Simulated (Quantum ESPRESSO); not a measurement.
# SiC (Moissanite 3C): heat capacity C_V against temperature, fitted and tested on a withheld row

System: SiC (Moissanite 3C), 1 Si and 1 C in the cell, space group F-43m. Cell as run: a = 3.059, b = 3.059, c = 3.059 Å, angles 60.0, 60.0, 60.0°, 2 atoms. From the study “SiC (Moissanite 3C): from the cell to the phonon bands”.

Method: DFT LDA, scalar-relativistic, plane waves, PseudoDojo norm-conserving pseudopotentials (Quantum ESPRESSO 7.5). Settings shared by all rows: cutoff 90 Ry, 12×12×12 k-mesh, fixed occupations, 4×4×4 q-mesh, acoustic sum rule “crystal”, DOS mesh 18×18×18. These are harmonic frequencies at zero temperature: anharmonic shifts and linewidths and thermal expansion are left out.

Harmonic thermodynamic functions per atom, summed over the density of states scaled to three modes an atom; melting is ignored.

Results; the value marked ? is withheld:

```
temperature (K)  heat capacity C_V (J/mol-atom/K)
              0                              0.00
             50                              0.24
            100                              2.18
            200                              8.17
            300                             13.41
            400                             16.98
            500                             19.26
            600                             20.74
            700                             21.73
            800                                 ?
            900                             22.91
           1000                             23.28
```

What heat capacity C_V should the row at temperature = 800 K hold? Fit a suitable law to the other rows.

**Law.** At high temperature the harmonic heat capacity approaches 3R as C_V = 3R (1 − Θ²/20T²), a straight line in 1/T², with Θ the second-moment Debye temperature. Only rows above 0.85 × 3R are used. In symbols, C_V = c0 + c1 (10⁴/T²), with heat capacity C_V in J/mol-atom/K.

**Fit.** Least squares on 3 rows: the means are 0.0142513 for 10⁴/T² and 22.64 for the value; the sums about the means are Sxx = 5.9609e-5 and Sxy = -0.00883786. So c1 = Sxy/Sxx = -148.265 and c0 = 22.64 − c1 × 0.0142513 = 24.753.

```
temperature (K)    10⁴/T²  computed     fit  computed − fit
            700  0.020408     21.73  21.727           0.003
            900  0.012346     22.91  22.923          -0.013
           1000      0.01     23.28  23.270           0.010
```

The intercept, 24.75, stands against 3R = 24.94 J/(mol K). From the slope, Θ = √(−20 × 10⁴ c1 / c0) = 1090 K. The 1/T⁴ term that the line leaves out flattens the slope, so this Θ is somewhat low.

**Prediction.** At temperature = 800 K, 10⁴/T² = 0.015625, so the law predicts 22.436 J/mol-atom/K. The computed value is 22.42 J/mol-atom/K, 0.016 below the prediction (0.1 % of it). The row lies between fitted rows, so this is an interpolation.

Wall times in the study that this comes from, which may hold more runs than are used here (LDA, SiC, 2 atoms, k-mesh 12×12×12, cutoff 90 Ry), on shared hosts:

| program | run | q-mesh | hardware | wall time |
| --- | --- | --- | --- | --- |
| Quantum ESPRESSO's pw.x | SCF | – | 4 MPI ranks of Arm Neoverse V1 | 9.4 s |
| Quantum ESPRESSO's ph.x | phonons by linear response | 4×4×4 | 4 MPI ranks of Arm Neoverse V1 | 46 min |
| Quantum ESPRESSO's matdyn.x | phonon density of states | 4×4×4 | 1 thread of Arm Neoverse V1 | 13 s |

Each time is that of one step. Some steps read the files of earlier runs, which need not all be listed here.

[Host names and launcher messages were left out of these logs when they were recorded.]

[Logs are printed without paths, hosts, clocks, repeated set-up lines and the standing remarks that a program may print on its own settings, such as how far it seeks lower states.]

[Hosts, paths, dates, database ids (printed as entryN), source tags and the programs' standing remarks are cut or masked in the printed files.]
